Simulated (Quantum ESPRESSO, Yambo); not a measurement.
Planning a run of Yambo 5.3.0 on BaTiO3 (P4mm). The input:

```
HF_and_locXC
gw0
dyson
ppa
em1d
rim_cut
RandQpts= 1000000
RandGvec= 1 RL
EXXRLvcs= 76 Ry
VXCRLvcs= 304 Ry
Chimod= "HARTREE"
% BndsRnXp
 1 | 188 |
%
NGsBlkXp= 13 Ry
% LongDrXp
 1 | 1 | 1 |
%
% GbndRnge
 1 | 188 |
%
DysSolver= "n"
ExtendOut
PPAPntXp= 27.21138 eV
% QPkrange
 18 | 18 | 19 | 22 |
 1 | 1 | 19 | 22 |
%
UseNLCC
```

The database entry behind the starting cell differs from later determinations by our own check (c/a about 0.6 % short), so it need not match the best structure at ambient conditions.

```sh
OMP_NUM_THREADS=1 mpirun -n 8 yambo -F gw6.in -J gw6,gw2_W -C gw6 > gw6.log
```

The stored states that it reads are on a 4×4×4 mesh. It takes space group P4mm (No. 99, tetragonal). Conventional cell: a = 4.000 Å, b = 4.000 Å, c = 4.018 Å, α = 90.00°, β = 90.00°, γ = 90.00°. Ba has 12 O at 2.79 to 2.88 Å nearest. Ti has 6 O at 1.85 to 2.17 Å nearest. O has 2 Ti at 1.85 to 2.17 Å and 4 Ba at 2.83 Å nearest. Nearest to O lie 2 Ti at 2.00 Å and 4 Ba at 2.79 to 2.88 Å. Farther neighbours and most contacts between anions are not listed.

Question: How long will it take on 8 MPI ranks of Intel Xeon 6975P-C (Granite Rapids), shared host, and how much memory?

It took 76 s; on shared hardware allow 38 s to 2.5 min. Peak host memory was 4.9 GiB.

The screening grows as filled bands × empty bands × pairs of k points, times the square of the screening basis for the matrix.

[Paths, hosts, dates, memory and timing lines, banners, echoed tables and standing remarks are left out of the program output.]

[Logs are printed without paths, hosts, clocks, repeated set-up lines and the standing remarks that a program may print on its own settings, such as how far it seeks lower states.]

[Runs of the session that timed out or met a known fault of the program may be left out.]

[Hosts, paths, dates, database ids (printed as entryN), source tags and the programs' standing remarks are cut or masked in the printed files.]

[This study's Quantum ESPRESSO runs used version 7.5.]
